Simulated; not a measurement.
## V_C (−2) in a 54-atom cell of SiC (F-43m)

One charge state (−2) of a vacancy in SiC (F-43m), run in a cell of 54 host atoms with 1 C taken out.

Main program and level: unnamed code; plane-wave PAW DFT, r2SCAN; relaxation and single points of a defect supercell at fixed charge in a uniform background.

**1. The structure**

The cell holds 53 atoms: 27 Si and 26 C. Its edges and angles: a = 9.242 Å, b = 9.242 Å, c = 9.242 Å, α = 60.0°, β = 60.0°, γ = 60.0°. It derives from SiC (space group F-43m). Nearest the centre at fractional (0.417, 0.417, 0.417): Si28 at 1.89 Å, Si32 at 1.89 Å, Si44 at 1.89 Å, Si27 at 1.89 Å, C33 at 3.08 Å, C45 at 3.08 Å, C29 at 3.08 Å, C16 at 3.08 Å. The cell carries charge −2.

The host's dielectric constants go in as inputs: 7.01 for the electrons alone, 10.34 with the ions, computed on the host (DFPT, PBEsol, on the LDA cell), and a cell off the functional's own equilibrium shifts the ionic part.

The cell's shortest repeat is 9.2 Å.

The run is spin-polarised, with the moment locked to 2 μB.

**2. Relaxation, r2SCAN**

Each atom starts 0.05 Å or so off its site in a random direction: a symmetric start keeps its symmetry, and would miss off-centre moves and Jahn–Teller distortions. Forces are taken on a 2×2×2 shifted mesh. The cell holds 2 electrons more than the neutral one, with a uniform background that keeps it neutral on the whole. The moment is locked at 2 μB to get this spin state; other moments, where tried, are runs of their own.

Contents of qm2_M2.relax/input.yaml:

```yaml
crystal:
  lattice:
    - [0.0, 6.53484224, 6.53484224]
    - [6.53484224, 0.0, 6.53484224]
    - [6.53484224, 6.53484224, 0.0]
  atoms:
    - { symbol: Si, position: [0.0, 0.0, 0.0] }
    - { symbol: C, position: [0.08333333, 0.08333333, 0.08333333] }
    - { symbol: Si, position: [0.0, 0.0, 0.33333333] }
    - { symbol: C, position: [0.08333333, 0.08333333, 0.41666667] }
    - { symbol: Si, position: [0.0, 0.0, 0.66666667] }
    - { symbol: C, position: [0.08333333, 0.08333333, 0.75] }
    - { symbol: Si, position: [0.0, 0.33333333, 0.0] }
    - { symbol: C, position: [0.08333333, 0.41666667, 0.08333333] }
    - { symbol: Si, position: [0.0, 0.33333333, 0.33333333] }
    - { symbol: C, position: [0.08333333, 0.41666667, 0.41666667] }
    - { symbol: Si, position: [0.0, 0.33333333, 0.66666667] }
    - { symbol: C, position: [0.08333333, 0.41666667, 0.75] }
    - { symbol: Si, position: [0.0, 0.66666667, 0.0] }
    - { symbol: C, position: [0.08333333, 0.75, 0.08333333] }
    - { symbol: Si, position: [0.0, 0.66666667, 0.33333333] }
    - { symbol: C, position: [0.08333333, 0.75, 0.41666667] }
    - { symbol: Si, position: [0.0, 0.66666667, 0.66666667] }
    - { symbol: C, position: [0.08333333, 0.75, 0.75] }
    - { symbol: Si, position: [0.33333333, 0.0, 0.0] }
    - { symbol: C, position: [0.41666667, 0.08333333, 0.08333333] }
    - { symbol: Si, position: [0.33333333, 0.0, 0.33333333] }
    - { symbol: C, position: [0.41666667, 0.08333333, 0.41666667] }
    - { symbol: Si, position: [0.33333333, 0.0, 0.66666667] }
    - { symbol: C, position: [0.41666667, 0.08333333, 0.75] }
    - { symbol: Si, position: [0.33333333, 0.33333333, 0.0] }
    - { symbol: C, position: [0.41666667, 0.41666667, 0.08333333] }
    - { symbol: Si, position: [0.33333333, 0.33333333, 0.33333333] }
    - { symbol: Si, position: [0.33333333, 0.33333333, 0.66666667] }
    - { symbol: C, position: [0.41666667, 0.41666667, 0.75] }
    - { symbol: Si, position: [0.33333333, 0.66666667, 0.0] }
    - { symbol: C, position: [0.41666667, 0.75, 0.08333333] }
    - { symbol: Si, position: [0.33333333, 0.66666667, 0.33333333] }
    - { symbol: C, position: [0.41666667, 0.75, 0.41666667] }
    - { symbol: Si, position: [0.33333333, 0.66666667, 0.66666667] }
    - { symbol: C, position: [0.41666667, 0.75, 0.75] }
    - { symbol: Si, position: [0.66666667, 0.0, 0.0] }
    - { symbol: C, position: [0.75, 0.08333333, 0.08333333] }
    - { symbol: Si, position: [0.66666667, 0.0, 0.33333333] }
    - { symbol: C, position: [0.75, 0.08333333, 0.41666667] }
    - { symbol: Si, position: [0.66666667, 0.0, 0.66666667] }
    - { symbol: C, position: [0.75, 0.08333333, 0.75] }
    - { symbol: Si, position: [0.66666667, 0.33333333, 0.0] }
    - { symbol: C, position: [0.75, 0.41666667, 0.08333333] }
    - { symbol: Si, position: [0.66666667, 0.33333333, 0.33333333] }
    - { symbol: C, position: [0.75, 0.41666667, 0.41666667] }
    - { symbol: Si, position: [0.66666667, 0.33333333, 0.66666667] }
    - { symbol: C, position: [0.75, 0.41666667, 0.75] }
    - { symbol: Si, position: [0.66666667, 0.66666667, 0.0] }
    - { symbol: C, position: [0.75, 0.75, 0.08333333] }
    - { symbol: Si, position: [0.66666667, 0.66666667, 0.33333333] }
    - { symbol: C, position: [0.75, 0.75, 0.41666667] }
    - { symbol: Si, position: [0.66666667, 0.66666667, 0.66666667] }
    - { symbol: C, position: [0.75, 0.75, 0.75] }
  host:
    repeats: [3, 3, 3]
    atoms:
      - { symbol: Si, position: [0.0, 0.0, 0.0] }
      - { symbol: C, position: [0.25, 0.25, 0.25] }
total_charge: -2
basis:
  ecutwfc: 500
  xc_grid: 2
hamiltonian:
  xc: r2scan
kpoints:
  mp_grid: { grid: [2, 2, 2], shift: [0.5, 0.5, 0.5] }
magnetization:
  spin_polarized: true
  initial_magnetization: 2
  spin_locking: { lock_magnetization: hard }
scf:
  occupations: { method: fixed }
  max_iter: 100
output:
  forces: true
  charged_corrections:
    epsilon: 7.01
    static_epsilon: 10.34
    defect_position: [0.416667, 0.416667, 0.416667]
relax:
  f_tol: 0.02
  max_steps: 80
  random_displacement: { amplitude: 0.05, seed: 211 }
checkpoint:
  write: "../qm2_M2.relax.run"
  compress: false
  write_wavefunctions: true
  write_every: 100000
```

Started as:

```
> dft run input.yaml --threads 4 --pin off --max-ram 7536MiB --backend cpu --events-out ev --progress --plain --runs-dir out
```

Numbers of over 12 decimals in the logs are rounded to 6 here.

The program printed:

```text
[... repeated set-up lines and file paths are left out, and long positions are rounded to six places ...]
Warning: This run holds its total moment fixed (magnetization.spin_locking.lock_magnetization: hard) and mixes its density by anderson or broyden (scf.mixing.algorithm, typed or taken by auto). [...]
Engine: dft, aarch64-unknown-linux-gnu
Pseudopotentials: kind: paw
Pseudopotential: Si, paw, valence charge 4, recommended cutoff 500 eV (meta_gga), Si.paw
Pseudopotential: C, paw, valence charge 4, recommended cutoff 500 eV (meta_gga), C.paw
Functional definition: r2SCAN
  parameter k0 = 0.174
  parameter k1 = 0.065
  parameter a1 = 4.9479
  exchange = r2scan_x(k0 = k0, k1 = k1, a1 = a1)
  correlation = r2scan_c
Crystal: 53 atoms, lattice volume = 558.130 Å³
Basis set: ecut = 500 eV, 14163 PW (Γ), exchange–correlation on 144×144×144 points (8 copies of the dense FFT grid, shifted against one another)
Bands: 161, of which v1, the nominal top of the filled ones, is band 107 counted from 1 (106 counted from 0)
Symmetry: 1 space group operations
k-points: 4 of 8 (time reversal used)
Non-local potential: Si, projectors of the file, l = 0: 2, l = 1: 2, l = 2: 2
Non-local potential: C, projectors of the file, l = 0: 2, l = 1: 2, l = 2: 1
PAW form: soft (Blöchl's): semilocal exchange-correlation on the pseudo side does not see the compensation charge
PAW frozen core: Si, regenerated for the run's functional (the file was generated under x = pbe(κ = 0.804, μ = 0.219515), c = pbe(β = 0.066725))
PAW frozen core: C, regenerated for the run's functional (the file was generated under x = pbe(κ = 0.804, μ = 0.219515), c = pbe(β = 0.066725))
PAW one-centre angular grid: Si, 302 points (default); XC on 160 Gauss nodes
PAW one-centre angular grid: C, 302 points (default); XC on 239 of its mesh's 2573 points in the sphere
Initial density: superposition of atomic densities (chi_scale 0.1, normalization cell)
Starting moments: Σ|m| = 2 μB on 53 of 53 sites
Initial wavefunctions: pseudopotential atomic-orbital guess
Functional: x = r2scan, c = r2scan; τ floored in thin density (d = 2e-4 eV/Å³)
SCF iter   1: F=—  HF=-23815.226006 eV  |F-HF|=—  |Δ(HF+E_count)|=         —  Δρ=6.98e-2 (↑6.79e-2 ↓6.98e-2)  dr2=1.32e2  dr2_τ=3.76e0  dr2_m=4.72e-2  M=2.000 μB ∫|m|=2.000 μB  β_m=1.20  ethr=3.10e-3  ⟨swp⟩=5.0  Hψ=4498  notcnv=0  defer=400
preconditioner: auto → Resta (q_TF=auto, 2.325 Å⁻¹)  ε∞=3.9  [insulator: Δε(μ)=0.146 eV  Ē_g=13.461 eV  n_scr=112 (ndim 8)  ℏωp=23.0 eV  f_vac=0.000  ε∞_Penn≈3.9]
spin=Collinear: Resta preconditioning applied to the charge; magnetization (m = ρ↑ − ρ↓) channel mixes plain (no charge-response kernel on spin).
SCF iter   2: F=—  HF=-23791.937308 eV  |F-HF|=—  |Δ(HF+E_count)|=    2.33e1  Δρ=4.01e-2 (↑4.01e-2 ↓3.99e-2)  dr2=4.30e1  dr2_τ=2.91e-1  dr2_m=8.82e-3  M=2.000 μB ∫|m|=2.070 μB  β_m=1.20  ethr=3.10e-3  ⟨swp⟩=3.0  Hψ=2277  notcnv=0  defer=408  κ⁻¹=1.0e0(r=1)
SCF iter   3: F=—  HF=-23783.985955 eV  |F-HF|=—  |Δ(HF+E_count)|=    7.95e0  Δρ=1.53e-2 (↑1.53e-2 ↓1.53e-2)  dr2=3.87e0  dr2_τ=1.49e-2  dr2_m=7.25e-4  M=2.000 μB ∫|m|=2.358 μB  β_m=1.20  ethr=3.10e-3  ⟨swp⟩=3.0  Hψ=2056  notcnv=0  defer=409  κ⁻¹=7.6e-2(r=2)
SCF iter   4: F=—  HF=-23784.301033 eV  |F-HF|=—  |Δ(HF+E_count)|=   3.15e-1  Δρ=1.01e-2 (↑1.01e-2 ↓1.01e-2)  dr2=1.33e0  dr2_τ=7.18e-3  dr2_m=2.73e-4  M=2.000 μB ∫|m|=2.480 μB  β_m=1.20  ethr=1.81e-3  ⟨swp⟩=3.0  Hψ=2063  notcnv=0  defer=415  κ⁻¹=3.8e-3(r=3)
SCF iter   5: F=—  HF=-23784.551427 eV  |F-HF|=—  |Δ(HF+E_count)|=   2.50e-1  Δρ=1.30e-3 (↑1.30e-3 ↓1.17e-3)  dr2=6.43e-2  dr2_τ=2.84e-4  dr2_m=4.01e-4  M=2.000 μB ∫|m|=2.522 μB  β_m=1.20  ethr=6.21e-4  ⟨swp⟩=3.4  Hψ=1796  notcnv=0  defer=409  κ⁻¹=6.6e-5(r=4)
SCF iter   6: F=—  HF=-23784.547874 eV  |F-HF|=—  |Δ(HF+E_count)|=   3.55e-3  Δρ=8.24e-4 (↑8.24e-4 ↓8.07e-4)  dr2=1.18e-2  dr2_τ=1.41e-4  dr2_m=1.28e-4  M=2.000 μB ∫|m|=2.494 μB  β_m=1.20  ethr=3.01e-5  ⟨swp⟩=3.0  Hψ=1800  notcnv=0  defer=416  κ⁻¹=6.0e-5(r=5)
SCF iter   7: F=—  HF=-23784.551706 eV  |F-HF|=—  |Δ(HF+E_count)|=   3.83e-3  Δρ=4.36e-4 (↑4.36e-4 ↓4.23e-4)  dr2=3.16e-3  dr2_τ=1.90e-5  dr2_m=3.33e-5  M=2.000 μB ∫|m|=2.502 μB  β_m=1.20  ethr=5.54e-6  ⟨swp⟩=3.0  Hψ=1746  notcnv=0  defer=416  κ⁻¹=9.0e-6(r=6)
SCF iter   8: F=—  HF=-23784.551874 eV  |F-HF|=—  |Δ(HF+E_count)|=   1.68e-4  Δρ=1.87e-4 (↑1.81e-4 ↓1.87e-4)  dr2=6.68e-4  dr2_τ=3.30e-6  dr2_m=4.52e-6  M=2.000 μB ∫|m|=2.518 μB  β_m=1.20  ethr=1.48e-6  ⟨swp⟩=2.4  Hψ=1766  notcnv=0  defer=416  κ⁻¹=2.0e-6(r=7)
SCF iter   9: F=—  HF=-23784.552081 eV  |F-HF|=—  |Δ(HF+E_count)|=   2.08e-4  Δρ=6.38e-5 (↑5.84e-5 ↓6.38e-5)  dr2=7.32e-5  dr2_τ=3.84e-7  dr2_m=9.95e-7  M=2.000 μB ∫|m|=2.522 μB  β_m=1.20  ethr=3.12e-7  ⟨swp⟩=2.6  Hψ=1693  notcnv=0  defer=416  κ⁻¹=6.2e-7(r=8)
SCF iter  10: F=—  HF=-23784.552113 eV  |F-HF|=—  |Δ(HF+E_count)|=   3.20e-5  Δρ=1.89e-5 (↑1.89e-5 ↓1.85e-5)  dr2=6.16e-6  dr2_τ=4.02e-8  dr2_m=2.74e-7  M=2.000 μB ∫|m|=2.519 μB  β_m=1.20  ethr=4.67e-9  ⟨swp⟩=3.0  Hψ=3972  notcnv=0  κ⁻¹=2.2e-7(r=8)
SCF iter  11: F=-23784.552107 eV  HF=-23784.552110 eV  |F-HF|=2.79e-6  |Δ(HF+E_count)|=   3.50e-6  Δρ=1.06e-5 (↑1.06e-5 ↓1.02e-5)  dr2=1.73e-6  dr2_τ=1.13e-8  dr2_m=4.44e-8  M=2.000 μB ∫|m|=2.518 μB  ethr=2.88e-9  ⟨swp⟩=4.0  Hψ=3082  notcnv=0
SCF 1 converged in 11 iterations: F = -23784.552107 eV  dr2 = 1.73e-6
  greatest PAW one-centre occupation: 0.671 electrons in one spin orbital (limit 2), on the C atom at site 44 (counted from 0), in its partial waves of l = 0
relax step   1: F+E_penalty+E_count = -23784.55210717 eV  Δ(F+E_penalty+E_count) = +0.000e0 eV  max|allowed force component| = 2.013e0 eV/Å  Δτ_max = 0.0000 Å  (11 SCF iters, dr2 threshold 1.00e-5 eV, accepted)
[... the SCF cycles and remarks between the steps are left out from here to the last step ...]
relax step   2: F+E_penalty+E_count = -23785.94780595 eV  Δ(F+E_penalty+E_count) = -1.396e0 eV  max|allowed force component| = 1.284e0 eV/Å  Δτ_max = 0.0751 Å  (7 SCF iters, dr2 threshold 1.00e-4 eV, accepted)
relax step   3: F+E_penalty+E_count = -23786.47893867 eV  Δ(F+E_penalty+E_count) = -5.311e-1 eV  max|allowed force component| = 3.121e-1 eV/Å  Δτ_max = 0.0673 Å  (8 SCF iters, dr2 threshold 1.00e-4 eV, accepted)
relax step   4: F+E_penalty+E_count = -23786.52211711 eV  Δ(F+E_penalty+E_count) = -4.318e-2 eV  max|allowed force component| = 1.734e-1 eV/Å  Δτ_max = 0.0342 Å  (9 SCF iters, dr2 threshold 6.09e-6 eV, accepted)
[...]
SCF iter   2: F=—  HF=-23786.595619 eV  |F-HF|=—  |Δ(HF+E_count)|=   3.14e-5  Δρ=8.31e-5 (↑8.02e-5 ↓8.31e-5)  dr2=1.60e-4  dr2_τ=2.35e-7  dr2_m=1.13e-7  M=2.000 μB ∫|m|=2.098 μB  β_m=1.20  ethr=1.81e-7  ⟨swp⟩=1.5  Hψ=1356  notcnv=0  defer=381  κ⁻¹=1.0e0(r=1)
SCF iter   3: F=—  HF=-23786.595587 eV  |F-HF|=—  |Δ(HF+E_count)|=   3.26e-5  Δρ=3.94e-5 (↑3.93e-5 ↓3.94e-5)  dr2=3.13e-5  dr2_τ=7.12e-8  dr2_m=3.97e-8  M=2.000 μB ∫|m|=2.097 μB  β_m=1.20  ethr=7.49e-8  ⟨swp⟩=2.8  Hψ=1477  notcnv=0  defer=376  κ⁻¹=1.5e-1(r=2)
SCF iter   4: F=—  HF=-23786.595344 eV  |F-HF|=—  |Δ(HF+E_count)|=   2.43e-4  Δρ=1.66e-5 (↑1.66e-5 ↓1.63e-5)  dr2=7.13e-6  dr2_τ=1.39e-8  dr2_m=9.92e-9  M=2.000 μB ∫|m|=2.097 μB  β_m=1.20  ethr=1.46e-8  ⟨swp⟩=2.0  Hψ=1557  notcnv=0  defer=376  κ⁻¹=7.5e-3(r=3)
SCF iter   5: F=—  HF=-23786.595344 eV  |F-HF|=—  |Δ(HF+E_count)|=   1.39e-7  Δρ=5.05e-6 (↑4.66e-6 ↓5.05e-6)  dr2=3.89e-7  dr2_τ=2.52e-9  dr2_m=2.19e-8  M=2.000 μB ∫|m|=2.097 μB  β_m=1.20  ethr=3.33e-9  ⟨swp⟩=2.0  Hψ=1606  notcnv=0  defer=376  κ⁻¹=4.9e-4(r=4)
SCF iter   6: F=—  HF=-23786.595344 eV  |F-HF|=—  |Δ(HF+E_count)|=   1.97e-7  Δρ=2.84e-6 (↑2.81e-6 ↓2.84e-6)  dr2=1.69e-7  dr2_τ=5.69e-10  dr2_m=8.54e-10  M=2.000 μB ∫|m|=2.097 μB  β_m=1.20  ethr=4.67e-11  ⟨swp⟩=4.0  Hψ=3784  notcnv=0  κ⁻¹=2.7e-4(r=5)
SCF iter   7: F=—  HF=-23786.595344 eV  |F-HF|=—  |Δ(HF+E_count)|=   1.73e-8  Δρ=1.20e-6 (↑1.17e-6 ↓1.20e-6)  dr2=2.10e-8  dr2_τ=1.62e-10  dr2_m=1.53e-9  M=2.000 μB ∫|m|=2.097 μB  β_m=1.20  ethr=4.67e-11  ⟨swp⟩=4.0  Hψ=3653  notcnv=0  κ⁻¹=1.1e-4(r=6)
SCF iter   8: F=-23786.595344 eV  HF=-23786.595344 eV  |F-HF|=1.11e-9  |Δ(HF+E_count)|=   1.90e-8  Δρ=5.21e-7 (↑5.21e-7 ↓4.68e-7)  dr2=4.30e-9  dr2_τ=2.34e-11  dr2_m=1.44e-10  M=2.000 μB ∫|m|=2.097 μB  ethr=9.83e-12  ⟨swp⟩=3.5  Hψ=2866  notcnv=0
SCF 13 converged in 8 iterations: F = -23786.595344 eV  dr2 = 4.30e-9
relax step  13: F+E_penalty+E_count = -23786.59534407 eV  Δ(F+E_penalty+E_count) = -4.866e-4 eV  max|allowed force component| = 1.176e-2 eV/Å  Δτ_max = 0.0031 Å  (8 SCF iters, accepted)
NSCF: frozen V_eff on 4 k-points
the band table was solved once a step of the walk had ended and its energy, with any forces and stress, was formed, with the checks that follow a solve (7286 applications of the Hamiltonian). They found nothing against the state; [...]
iter 1 solved again at ethr=2.02e-12 eV; its pass at ethr=3.10e-3 eV (dr2=4.31e-9 eV) is discarded
SCF iter   1: F=—  HF=-23786.595344 eV  |F-HF|=—  |Δ(HF+E_count)|=         —  Δρ=5.21e-7 (↑5.21e-7 ↓4.68e-7)  dr2=4.31e-9  dr2_τ=2.36e-11  dr2_m=1.44e-10  M=2.000 μB ∫|m|=2.097 μB  β_m=1.20  ethr=2.02e-12  ⟨swp⟩=2.9  Hψ=4527  notcnv=0
SCF iter   2: F=-23786.595344 eV  HF=-23786.595344 eV  |F-HF|=6.15e-10  |Δ(HF+E_count)|=   1.39e-9  Δρ=3.66e-7 (↑3.66e-7 ↓3.44e-7)  dr2=2.36e-9  dr2_τ=1.01e-11  dr2_m=1.65e-11  M=2.000 μB ∫|m|=2.097 μB  ethr=2.01e-12  ⟨swp⟩=3.0  Hψ=2230  notcnv=0
SCF 14 converged in 2 iterations: F = -23786.595344 eV  dr2 = 2.36e-9
NSCF: frozen V_eff on 4 k-points
the band table was solved once a step of the walk had ended and its energy, with any forces and stress, was formed, with the checks that follow a solve (4654 applications of the Hamiltonian). They found nothing against the state; [...]
SCF converged after 2 iterations
Stability not checked: this state was not tested for a lower state beside it, because the mixer in use, unlike msr1, does not test its closes by its own steps (another_mixer; see scf.mixing.algorithm and scf.lower_state_search)
Magnetization: 2.0000 μB (108.0000 up, 106.0000 down)
Absolute magnetization: 2.1003 μB (∫|ρ↑−ρ↓|, with the PAW one-centre terms)
Spin contamination: 0.0232 ħ² per cell (⟨S²⟩ above its minimum at these occupations)
Per-site moments (μB) at R_I (Å): [(0.0004, 0.777909), (-0.000775769, 0.777909), (0.0040858, 0.770013), [... 50 left out ...]
Free energy (F): -23786.595344 eV
Harris-Foulkes:  -23786.595344 eV  (|F-HF|=6.15e-10)
Internal energy: -23786.595344 eV  (E = F + TS)
E sigma→0 (E₀):  -23786.595344 eV
Fermi energy:    11.366326 (↑ 11.372200, ↓ 11.198998) eV
--- Per-component energies (eV) ---
  E_band       = 674.900792
  E_kinetic    = 3602.886211
  E_local      = -2770.189184  (includes V_loc(G=0)·N_el)
  E_nonlocal   = 1340.677367
  E_hartree    = 876.708159
  E_xc         = -2704.665955
  E_vxc        = -3160.628490  (∫ρ·V_xc dr)
  E_paw        = -16647.062693  (= ΣΔE_a)
  E_vpaw       = -239.944828  (= ΣTr[D̂ρ^β])
  E_aug_tail   = 0.000218  (compensation charges beyond the density's cutoff)
  E_vtau       = 148.683273  (kinetic-family band-sum trace: ∫τ·v_τ [+ j·A + Jᵃ·Aᵃ] dr)
  E_ewald      = -7482.241661
  E_core_change = -2.707808  (= ΣΔE_core)
  E_smearing   = -0.000000  (= −TS)
  E_closure    = 0.000000  (closes the sum)
  E_deformation_potential = -35.742846  (in the stress; not in F)
  Σ components = -23786.595344   (vs F -23786.595344, Δ=0.00e0)
--- Forces (eV/Å), atoms counted from 1 ---
  atom   1  Si    -0.00291498    -0.00422506    -0.00452846
  atom   2  C      0.00102715    -0.00058677     0.00037383
  [... 9 atoms left out ...]
  atom  12  C      0.00349442    -0.00052715    -0.00121129
  [... 13 atoms left out ...]
  atom  26  C      0.00041998     0.00285943    -0.00146187
  atom  27  Si     0.00202717    -0.01177698    -0.00872288
  atom  28  Si    -0.00331758    -0.00123620     0.00581971
  atom  29  C      0.00171807     0.00099728     0.00205273
  [... 1 atom left out ...]
  atom  31  C     -0.00181352    -0.00278174     0.00450629
  atom  32  Si    -0.00359590     0.00427170    -0.00146529
  atom  33  C      0.00190111     0.00218647     0.00119127
  [... 10 atoms left out ...]
  atom  44  Si     0.00943232     0.00622894     0.00614063
  atom  45  C      0.00121949     0.00063681     0.00127504
  [... 8 atoms left out ...]
  max |Σ_I F_I| component: 5.06e-4 eV/Å
--- Charged-cell corrections in eV (Makov–Payne, q = -2.000 e, ε = 10.340) ---
  F (periodic)     = -23786.595344  (uncorrected; the corrections below are reported, never added to it)
  E_corr1          = +0.977063  (monopole, q²α_M/2εL)
  F Makov-Payne    = -23785.618281  (F + E_corr1; no measured alignment; for a localised charge, not one spread in a band: unchecked)
  no potential alignment in this run, which stands beside a crystal: run the host's input off dft write-host-input, and read the two finished runs by dft place-levels (neither reads a slab, a wire or a sheet, whose cell leaves a vacuum)
--- Band table (eV; the first three rows and the last of 8) ---
  k-point 0 ↑: bands = ["-6.8187", "-5.7292", "-5.0724", "-5.0626", [... 153 left out ...] "17.7380", "17.7496", "18.0521", "18.2076"]
  k-point 1 ↑: bands = ["-6.4640", "-6.0736", "-5.7312", "-5.3911", [... 153 left out ...] "17.7729", "17.8348", "17.8651", "18.0211"]
  [... further k-points left out ...]
--- Relaxed structure (13 steps of the walk, 12 accepted, 0 SCFs on fresh bases) ---
  F+E_penalty+E_count = -23786.59534407 eV   max|allowed force component| = 1.176e-2 eV/Å
  atoms:
    - { symbol: Si, position: [0.000860, 0.000217, 0.000124] }
    - { symbol: C, position: [0.083771, 0.083721, 0.083629] }
    [... 9 atoms left out ...]
    - { symbol: C, position: [0.080258, 0.418314, 0.752139] }
    [... 13 atoms left out ...]
    - { symbol: C, position: [0.418546, 0.417152, 0.080791] }
    - { symbol: Si, position: [0.355698, 0.336111, 0.336046] }
    - { symbol: Si, position: [0.333942, 0.348120, 0.648520] }
    - { symbol: C, position: [0.416079, 0.417780, 0.751774] }
    [... 1 atom left out ...]
    - { symbol: C, position: [0.416016, 0.749351, 0.086283] }
    - { symbol: Si, position: [0.333943, 0.648610, 0.348037] }
    - { symbol: C, position: [0.416080, 0.751868, 0.417684] }
    [... 10 atoms left out ...]
    - { symbol: Si, position: [0.645782, 0.333008, 0.332919] }
    - { symbol: C, position: [0.747173, 0.415293, 0.415199] }
    [... 8 atoms left out ...]
```

It took 11 min on 4 threads of Arm Neoverse V1, shared host; peak memory 3.2 GiB; 44 min of CPU time.

Relaxation path:

```csv
step,energy less that of the first step (eV),largest force component (eV/Å)
1,0.0000,2.0127
2,-1.3957,1.2839
3,-1.9268,0.3121
4,-1.9700,0.1734
5,-1.9774,0.1506
6,-1.9841,0.0950
7,-1.9917,0.1607
8,-2.0103,0.1987
9,-2.0292,0.1649
10,-2.0215,0.2129
11,-2.0423,0.0466
12,-2.0428,0.0425
13,-2.0432,0.0118
```

Relaxation step 10 was tried and not accepted.

The atoms that moved most (Å, from the sites as typed, ahead of the random displacement, the mean shift of all atoms taken out):

```csv
atom,dx,dy,dz,length
Si27,0.034,0.162,0.162,0.231
Si44,-0.006,-0.141,-0.141,0.200
Si32,-0.023,0.098,-0.117,0.154
Si28,-0.024,-0.117,0.098,0.154
C45,-0.020,-0.030,-0.030,0.047
C10,-0.012,0.026,0.026,0.038
C43,-0.024,-0.011,0.017,0.031
C39,-0.024,0.017,-0.011,0.031
```

The largest force component ends at 0.0118 eV/Å, within the tolerance of 0.02 eV/Å. The energy fell by 2.04 eV, counted from the randomly displaced start.

The atoms nearest to the centre after the run:

```csv
atom,distance (Å)
Si27,1.680
Si44,1.733
Si28,1.751
Si32,1.752
C10,3.041
C45,3.041
C24,3.063
C31,3.064
C22,3.093
C26,3.093
C29,3.099
C33,3.100
C12,3.105
C16,3.105
C39,3.110
C43,3.110
```

[end of part 1 of 2]

[Logs are printed without paths, hosts, clocks, repeated set-up lines and the standing remarks that a program may print on its own settings, such as how far it seeks lower states.]

[Hosts, paths, dates, database ids (printed as entryN), source tags and the programs' standing remarks are cut or masked in the printed files.]

[A defect's name tells the site on which it was built; relaxed atoms can leave that site.]

[For some hosts the program warned that the k-mesh of the response run may be too coarse for force constants and the static dielectric constant; such warnings are not shown here.]
